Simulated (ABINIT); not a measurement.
# NaHO (R3m): G0W0 in ABINIT against the plane-wave cutoff, part 2 of 2

Wanted: the cheapest plane-wave cutoff that holds the gap of NaHO (R3m).

ABINIT 10.8.3; LDA and many-body steps on it, plane waves. Known limits of the many-body steps: not at the basis limit; coarse k mesh.

So far. Step 5 (Empty states on the mesh, 4×4×4 mesh, 25 bands): On this mesh the gap is 3.075 eV. Step 6 (Screening, 4×4×4 mesh, 21 bands, screening to 106.1 eV): Local fields lower ε∞ by 8 %. On a Γ-centred mesh this coarse the value itself is usually too large, while a short band sum pulls it down.

### Step 8. Screening, 4×4×4 mesh, 21 bands, screening to 106.1 eV

This step: RPA screening on LDA, plane waves, norm-conserving pseudopotentials.

Contents of run.abi:

```
acell 3*1.0 Angstrom
rprim 
  1.905653384186 1.100229494321 2.540512334809
  -1.905653384186 1.100229494321 2.540512334809
  -0.000000000000 -2.200458988704 2.540512334782
ntypat 3
znucl 11 1 8
natom 3
typat 1 2 3
xred 
  0.014030000000 0.014030000000 0.014030000000
  0.613306000000 0.613306000000 0.613306000000
  0.485869000000 0.485869000000 0.485869000000
pp_dirpath "pseudos"
pseudos "Na.upf, H.upf, O.upf"
ecut 30
ngkpt 4 4 4
nshiftk 1
shiftk 0 0 0
kptopt 1
chksymbreak 0
istwfk *1
occopt 1
irdwfk 1
optdriver 3
nband 21
ecuteps 3.9
inclvkb 2
awtr 1
symchi 1
indata_prefix "in"
outdata_prefix "out"
tmpdata_prefix "tmp"
```

Run with:

```
OMP_NUM_THREADS=1 mpirun -n 4 abinit run.abi > log
```

Numbers of over 12 decimals in the logs are rounded to 6 here.

What it wrote:

```text
.Version 10.8.3 of ABINIT. v10.8.2 released Aug 2026.

 Symmetries : space group R3 m (#160); Bravais hR (rhombohedral)
[... echo of the input left out ...]
== DATASET  1 ==================================================================
-   mpi_nproc: 4, omp_nthreads: 1 (-1 if OMP is not activated)

--- !DatasetInfo
iteration_state: {dtset: 1, }
dimensions: {natom: 3, nkpt: 13, mband: 21, nsppol: 1, nspinor: 1, nspden: 1, mpw: 1707, }
cutoff_energies: {ecut:  30.0, pawecutdg:  -1.0, }
electrons: {nelect:   1.60000000E+01, charge:   0.00000000E+00, occopt:   1.00000000E+00, tsmear:   1.00000000E-02, }

 SCREENING: Calculation of the susceptibility and dielectric matrices

 Based on a program developped by R.W. Godby, V. Olevano, G. Onida, and L. Reining.
 Incorporated in ABINIT by V. Olevano, G.-M. Rignanese, and M. Torrent.
.Using double precision arithmetic ; gwpc =  8

[... cell and pseudopotentials left out ...]
--------------------------------------------------------------------------------

 ==== K-mesh for the wavefunctions ====
 Number of points in the irreducible wedge :    13
[... list of points left out ...]
 Together with  6 symmetry operations and time-reversal symmetry
 yields    64 points in the full Brillouin Zone.

 ==== Q-mesh for the screening function ====
 Number of points in the irreducible wedge :    13
[... list of points left out ...]
 Together with  6 symmetry operations and time-reversal symmetry
 yields    64 points in the full Brillouin Zone.

 setmesh: FFT mesh size selected  =    24x   24x   24
          total number of points  =        13824

 vcoul_init : cutoff-mode = AUXILIARY_FUNCTION
 q-points for optical limit:   1
     1)      0.000010    0.000020    0.000030

- screening: taking advantage of time-reversal symmetry
- Maximum band index for partially occupied states nbvw = 8
- Remaining bands to be divided among processors   nbcw = 13
- Number of bands treated by each node ~3

 Number of electrons calculated from density =   16.0000; Expected =   16.0000
 average of density, n =  0.074186
 r_s =    1.4764
 omega_plasma =   26.2735 [eV]

 calculating chi0 at frequencies [eV] :
  1    0.000000E+00    0.000000E+00
  2    0.000000E+00    2.627347E+01

--------------------------------------------------------------------------------
  q-point number  1        q = ( 0.000000, 0.000000, 0.000000) [r.l.u.]
--------------------------------------------------------------------------------
[... chi0 elements left out ...]
 For q-point:  0.000010 0.000020 0.000030
  dielectric constant =   2.3376
  dielectric constant without local fields =   2.5351

  Average fulfillment of the sum rule on Im[epsilon] for q-point    1 :     16.82  [%]
[... wings left out ...]
  q-point number  2        q = ( 0.250000, 0.000000, 0.000000) [r.l.u.]
--------------------------------------------------------------------------------
[... chi0 elements left out ...]
  Average fulfillment of the sum rule on Im[epsilon] for q-point    2 :     33.70  [%]

 [... 11 further q-points ...]
```

The job ended after 9 s (4 MPI ranks of Arm Neoverse N1, shared host; peak memory 0.4 GiB).

Numbers from this step:

| Item | Value |
| --- | --- |
| ε∞ with local fields, on this mesh, along the program's q direction | 2.338 |
| the same without local fields | 2.535 |
| plasma frequency | 26.27 eV |
| plane waves in the screening matrix | 77 |

### Step 9. 30 Ha

The self-energy is evaluated for the states that the input lists, and the levels follow from it, in one-shot runs by the linearised quasiparticle equation.

This step: G0W0 on LDA, plane waves, norm-conserving pseudopotentials.

run.abi: that of step 8 with these lines changed.

```diff
@@ -24,8 +24,15 @@
 irdwfk 1
-optdriver 3
+optdriver 4
 nband 21
+gwcalctyp 0
+ecutsigx 30
+symsigma 1
+nkptgw 1
+kptgw 
+  0.0000000000 0.0000000000 0.0000000000
+bdgw 
+  7 11
 ecuteps 3.9
-inclvkb 2
-awtr 1
-symchi 1
+irdscr 1
+ppmodel 1
 indata_prefix "in"
```

What it wrote:

```text
.Version 10.8.3 of ABINIT. v10.8.2 released Aug 2026.

 Symmetries : space group R3 m (#160); Bravais hR (rhombohedral)
[... echo of the input left out ...]
== DATASET  1 ==================================================================
-   mpi_nproc: 4, omp_nthreads: 1 (-1 if OMP is not activated)

--- !DatasetInfo
iteration_state: {dtset: 1, }
dimensions: {natom: 3, nkpt: 13, mband: 21, nsppol: 1, nspinor: 1, nspden: 1, mpw: 1707, }
cutoff_energies: {ecut:  30.0, pawecutdg:  -1.0, }
electrons: {nelect:   1.60000000E+01, charge:   0.00000000E+00, occopt:   1.00000000E+00, tsmear:   1.00000000E-02, }

 SIGMA: Calculation of the GW corrections

 Based on a program developped by R.W. Godby, V. Olevano, G. Onida, and L. Reining.
 Incorporated in ABINIT by V. Olevano, G.-M. Rignanese, and M. Torrent.
.Using double precision arithmetic ; gwpc =  8

[... cell and pseudopotentials left out ...]
--------------------------------------------------------------------------------

 ==== K-mesh for the wavefunctions ====
 Number of points in the irreducible wedge :    13
[... list of points left out ...]
 Together with  6 symmetry operations and time-reversal symmetry
 yields    64 points in the full Brillouin Zone.

 ==== Q-mesh for screening function ====
 Number of points in the irreducible wedge :    13
[... list of points left out ...]
 Together with  6 symmetry operations and time-reversal symmetry
 yields    64 points in the full Brillouin Zone.

 vcoul_init : cutoff-mode = AUXILIARY_FUNCTION
 q-points for optical limit:   1
     1)      0.000010    0.000020    0.000030
 setmesh: FFT mesh size selected  =    32x   32x   32
          total number of points  =        32768

 Number of electrons calculated from density =   16.0000; Expected =   16.0000
[...]
number of q-points in IBZ                          13
 number of symmetry operations                       6
 number of k-points in BZ                           64
 number of q-points in BZ                           64
 number of frequencies for dSigma/dE                 9
 frequency step for dSigma/dE [eV]                0.25
 number of omega for Sigma on real axis              0
 max omega for Sigma on real axis  [eV]           0.00
 zcut for avoiding poles [eV]                     0.10

 EPSILON^-1 parameters (SCR file):
 dimension of the eps^-1 matrix on file             77
 dimension of the eps^-1 matrix used                77
 number of plane-waves for wavefunctions          1679
 number of bands                                    21
 number of q-points in IBZ                          13
 number of frequencies                               2
 number of real frequencies                          1
 number of imag frequencies                          1

 matrix elements of self-energy operator (all in [eV])

 Perturbative Calculation

--- !SelfEnergy_ee
iteration_state: {dtset: 1, }
kpoint     : [   0.000,    0.000,    0.000, ]
spin       : 1
KS_gap     :    3.063
QP_gap     :    6.034
Delta_QP_KS:    2.971
data: !SigmaeeData |
     Band     E0 <VxcDFT>   SigX SigC(E0)      Z dSigC/dE  Sig(E)    E-E0       E
        7  -0.699 -18.919 -24.846   4.501   0.786  -0.272 -20.040  -1.121  -1.820
        8  -0.699 -18.919 -24.846   4.501   0.786  -0.272 -20.040  -1.121  -1.820
        9   2.364 -10.270  -5.711  -2.419   0.865  -0.156  -8.420   1.850   4.214
       10  12.155  -7.750  -2.330  -2.871   0.866  -0.154  -5.542   2.208  14.363
       11  12.155  -7.750  -2.330  -2.871   0.866  -0.154  -5.542   2.208  14.363

== END DATASET(S) ==============================================================
================================================================================

 -outvars: echo values of variables after computation  --------
           etotal      0.0000000000E+00
            nband          21
             nkpt          13
          spgroup         160
 [... the other variables as echoed above ...]

 Calculation completed.
```

It took 3.3 s on 4 MPI ranks; peak memory 0.32 GiB.

Numbers from this step:

- G0W0 gap on the points computed: 6.034 eV
- starting gap on the mesh: 3.063 eV
- k of the valence top: 0, 0, 0
- k of the conduction bottom: 0, 0, 0
- Z at the valence top: 0.786
- Z at the conduction bottom: 0.865
- least direct G0W0 gap on the computed points: 6.034 eV

The gap on the mesh goes from 3.06 eV to 6.03 eV, a correction of +2.97 eV.

### Step 10. Screening, 4×4×4 mesh, 21 bands, screening to 106.1 eV

This step: RPA screening on LDA, plane waves, norm-conserving pseudopotentials.

run.abi: that of step 9 with these lines changed.

```diff
@@ -15,3 +15,3 @@
 pseudos "Na.upf, H.upf, O.upf"
-ecut 30
+ecut 38
 ngkpt 4 4 4
@@ -24,15 +24,8 @@
 irdwfk 1
-optdriver 4
+optdriver 3
 nband 21
-gwcalctyp 0
-ecutsigx 30
-symsigma 1
-nkptgw 1
-kptgw 
-  0.0000000000 0.0000000000 0.0000000000
-bdgw 
-  7 11
 ecuteps 3.9
-irdscr 1
-ppmodel 1
+inclvkb 2
+awtr 1
+symchi 1
 indata_prefix "in"
```

What it wrote:

```text
.Version 10.8.3 of ABINIT. v10.8.2 released Aug 2026.

 Symmetries : space group R3 m (#160); Bravais hR (rhombohedral)
[... echo of the input left out ...]
== DATASET  1 ==================================================================
-   mpi_nproc: 4, omp_nthreads: 1 (-1 if OMP is not activated)

--- !DatasetInfo
iteration_state: {dtset: 1, }
dimensions: {natom: 3, nkpt: 13, mband: 21, nsppol: 1, nspinor: 1, nspden: 1, mpw: 2428, }
cutoff_energies: {ecut:  38.0, pawecutdg:  -1.0, }
[...]
--------------------------------------------------------------------------------
[... chi0 elements left out ...]
 For q-point:  0.000010 0.000020 0.000030
  dielectric constant =   2.3347
  dielectric constant without local fields =   2.5317

  Average fulfillment of the sum rule on Im[epsilon] for q-point    1 :     16.81  [%]
[... wings left out ...]
  q-point number  2        q = ( 0.250000, 0.000000, 0.000000) [r.l.u.]
--------------------------------------------------------------------------------
[... chi0 elements left out ...]
  Average fulfillment of the sum rule on Im[epsilon] for q-point    2 :     33.66  [%]

 [... 11 further q-points ...]
```

Wall time 11 s (4 MPI ranks); peak memory 0.42 GiB; 44 s of CPU time.

Numbers from this step:

* ε∞ with local fields, on this mesh, along the program's q direction: 2.335
* the same without local fields: 2.532
* plasma frequency: 26.27 eV
* plane waves in the screening matrix: 77

### Step 11. 38 Ha

This step: G0W0 on LDA, plane waves, norm-conserving pseudopotentials.

run.abi: that of step 10 with these lines changed.

```diff
@@ -24,8 +24,15 @@
 irdwfk 1
-optdriver 3
+optdriver 4
 nband 21
+gwcalctyp 0
+ecutsigx 38
+symsigma 1
+nkptgw 1
+kptgw 
+  0.0000000000 0.0000000000 0.0000000000
+bdgw 
+  7 11
 ecuteps 3.9
-inclvkb 2
-awtr 1
-symchi 1
+irdscr 1
+ppmodel 1
 indata_prefix "in"
```

What it wrote:

```text
.Version 10.8.3 of ABINIT. v10.8.2 released Aug 2026.

 Symmetries : space group R3 m (#160); Bravais hR (rhombohedral)
[... echo of the input left out ...]
== DATASET  1 ==================================================================
-   mpi_nproc: 4, omp_nthreads: 1 (-1 if OMP is not activated)

--- !DatasetInfo
iteration_state: {dtset: 1, }
dimensions: {natom: 3, nkpt: 13, mband: 21, nsppol: 1, nspinor: 1, nspden: 1, mpw: 2428, }
cutoff_energies: {ecut:  38.0, pawecutdg:  -1.0, }
[...]
9   2.373 -10.279  -5.721  -2.419   0.865  -0.156  -8.430   1.850   4.222
       10  12.151  -7.750  -2.331  -2.857   0.864  -0.157  -5.536   2.215  14.366
       11  12.151  -7.750  -2.331  -2.857   0.864  -0.157  -5.536   2.215  14.366

== END DATASET(S) ==============================================================
================================================================================

 -outvars: echo values of variables after computation  --------
           etotal      0.0000000000E+00
            nband          21
             nkpt          13
          spgroup         160
 [... the other variables as echoed above ...]

 Calculation completed.
```

Run time: 4 s. Hardware: 4 MPI ranks; peak memory 0.4 GiB; 15 s of CPU time.

Numbers from this step:

```yaml
g0w0_gap_on_the_points_computed: 6.050 eV
starting_gap_on_the_mesh: 3.075 eV
k_of_the_valence_top: 0, 0, 0
k_of_the_conduction_bottom: 0, 0, 0
least_direct_g0w0_gap_on_the_computed_points: 6.050 eV
```

Against the run before, the gap moves by +0.016 eV.

### Step 12. Screening, 4×4×4 mesh, 21 bands, screening to 106.1 eV

This step: RPA screening on LDA, plane waves, norm-conserving pseudopotentials.

run.abi: that of step 11 with these lines changed.

```diff
@@ -15,3 +15,3 @@
 pseudos "Na.upf, H.upf, O.upf"
-ecut 38
+ecut 48
 ngkpt 4 4 4
@@ -24,15 +24,8 @@
 irdwfk 1
-optdriver 4
+optdriver 3
 nband 21
-gwcalctyp 0
-ecutsigx 38
-symsigma 1
-nkptgw 1
-kptgw 
-  0.0000000000 0.0000000000 0.0000000000
-bdgw 
-  7 11
 ecuteps 3.9
-irdscr 1
-ppmodel 1
+inclvkb 2
+awtr 1
+symchi 1
 indata_prefix "in"
```

What it wrote:

```text
.Version 10.8.3 of ABINIT. v10.8.2 released Aug 2026.

 Symmetries : space group R3 m (#160); Bravais hR (rhombohedral)
[... echo of the input left out ...]
== DATASET  1 ==================================================================
-   mpi_nproc: 4, omp_nthreads: 1 (-1 if OMP is not activated)

--- !DatasetInfo
iteration_state: {dtset: 1, }
dimensions: {natom: 3, nkpt: 13, mband: 21, nsppol: 1, nspinor: 1, nspden: 1, mpw: 3470, }
cutoff_energies: {ecut:  48.0, pawecutdg:  -1.0, }
[...]
--------------------------------------------------------------------------------
[... chi0 elements left out ...]
 For q-point:  0.000010 0.000020 0.000030
  dielectric constant =   2.3346
  dielectric constant without local fields =   2.5317

  Average fulfillment of the sum rule on Im[epsilon] for q-point    1 :     16.81  [%]
[... wings left out ...]
  q-point number  2        q = ( 0.250000, 0.000000, 0.000000) [r.l.u.]
--------------------------------------------------------------------------------
[... chi0 elements left out ...]
  Average fulfillment of the sum rule on Im[epsilon] for q-point    2 :     33.66  [%]

 [... 11 further q-points ...]
```

It took 11 s on 4 MPI ranks; peak memory 0.45 GiB.

Numbers from this step:

| Property | Result |
| --- | --- |
| ε∞ with local fields, on this mesh, along the program's q direction | 2.335 |
| the same without local fields | 2.532 |
| plasma frequency | 26.27 eV |
| plane waves in the screening matrix | 77 |

### Step 13. 48 Ha

This step: G0W0 on LDA, plane waves, norm-conserving pseudopotentials.

run.abi: that of step 12 with these lines changed.

```diff
@@ -24,8 +24,15 @@
 irdwfk 1
-optdriver 3
+optdriver 4
 nband 21
+gwcalctyp 0
+ecutsigx 48
+symsigma 1
+nkptgw 1
+kptgw 
+  0.0000000000 0.0000000000 0.0000000000
+bdgw 
+  7 11
 ecuteps 3.9
-inclvkb 2
-awtr 1
-symchi 1
+irdscr 1
+ppmodel 1
 indata_prefix "in"
```

What it wrote:

```text
.Version 10.8.3 of ABINIT. v10.8.2 released Aug 2026.

 Symmetries : space group R3 m (#160); Bravais hR (rhombohedral)
[... echo of the input left out ...]
== DATASET  1 ==================================================================
-   mpi_nproc: 4, omp_nthreads: 1 (-1 if OMP is not activated)

--- !DatasetInfo
iteration_state: {dtset: 1, }
dimensions: {natom: 3, nkpt: 13, mband: 21, nsppol: 1, nspinor: 1, nspden: 1, mpw: 3470, }
cutoff_energies: {ecut:  48.0, pawecutdg:  -1.0, }
[...]
9   2.373 -10.280  -5.722  -2.419   0.865  -0.156  -8.430   1.849   4.222
       10  12.151  -7.751  -2.331  -2.860   0.864  -0.158  -5.539   2.211  14.362
       11  12.151  -7.751  -2.331  -2.860   0.864  -0.158  -5.539   2.211  14.362

== END DATASET(S) ==============================================================
================================================================================

 -outvars: echo values of variables after computation  --------
           etotal      0.0000000000E+00
            nband          21
             nkpt          13
          spgroup         160
 [... the other variables as echoed above ...]

 Calculation completed.
```

Run time: 3.9 s. Hardware: 4 MPI ranks; peak memory 0.49 GiB.

Numbers from this step:

- G0W0 gap on the points computed: 6.051 eV
- starting gap on the mesh: 3.075 eV
- k of the valence top: 0, 0, 0
- k of the conduction bottom: 0, 0, 0
- least direct G0W0 gap on the computed points: 6.051 eV

Against the run before, the gap moves by +0.001 eV.

### Step 14. The runs together

Times are wall times on 4 MPI ranks of Arm Neoverse N1, shared host, good to a factor of about two. A run's time includes the screening step that it read.

| run | mesh | bands | screening cutoff (eV) | DFT gap (eV) | gap on the mesh (eV) | direct (eV) | ε∞ used | time |
| --- | --- | --- | --- | --- | --- | --- | --- | --- |
| 23 Ha | 4×4×4 | 21 | 106.1 | 2.941 | 5.888 | 5.888 | 2.37 | 8.4 s |
| 30 Ha | 4×4×4 | 21 | 106.1 | 3.063 | 6.034 | 6.034 | 2.34 | 12 s |
| 38 Ha | 4×4×4 | 21 | 106.1 | 3.075 | 6.050 | 6.050 | 2.33 | 15 s |
| 48 Ha | 4×4×4 | 21 | 106.1 | 3.075 | 6.051 | 6.051 | 2.33 | 15 s |

### Step 15. Outcome

| Property | Result |
| --- | --- |
| 23 Ha | 5.888 eV |
| 30 Ha | 6.034 eV |
| 38 Ha | 6.050 eV |
| 48 Ha | 6.051 eV |
| known limits | not at the basis limit; coarse k mesh |

In words: The setting moved: plane-wave cutoff. From 23 Ha to 48 Ha the gap moves by +0.16 eV. It holds to 0.03 eV from 30 Ha on. Bands and screening cutoff are coupled, so a series along one setting does not show full convergence. Bands and cutoff are finite, so the gap is not at the basis limit. The miss can reach some tenths of an eV and take either sign; the mesh is an error of its own. In the G0W0 runs levels were corrected at 1 k point alone, so a gap called «on the mesh» is the least over those, and an edge elsewhere would be missed. The 4×4×4 mesh is coarse for this cell, which bears on the long-range parts of exchange and screening.

[Paths, hosts, dates, memory and timing lines, banners, echoed tables and standing remarks are left out of the program output.]

[Logs are printed without paths, hosts, clocks, repeated set-up lines and the standing remarks that a program may print on its own settings, such as how far it seeks lower states.]

[Runs of the session that timed out or met a known fault of the program may be left out.]

[Hosts, paths, dates, database ids (printed as entryN), source tags and the programs' standing remarks are cut or masked in the printed files.]

[G0W0 gaps are taken among the corrected bands and points alone; a level outside them can change the order at an edge.]

[Where the unnamed code stands beside ABINIT at settings called matched, ABINIT's density can come from a denser mesh and the files from another edition; pairs whose starting gaps differed by over 0.03 eV were left out, so agreement reads better than it is.]
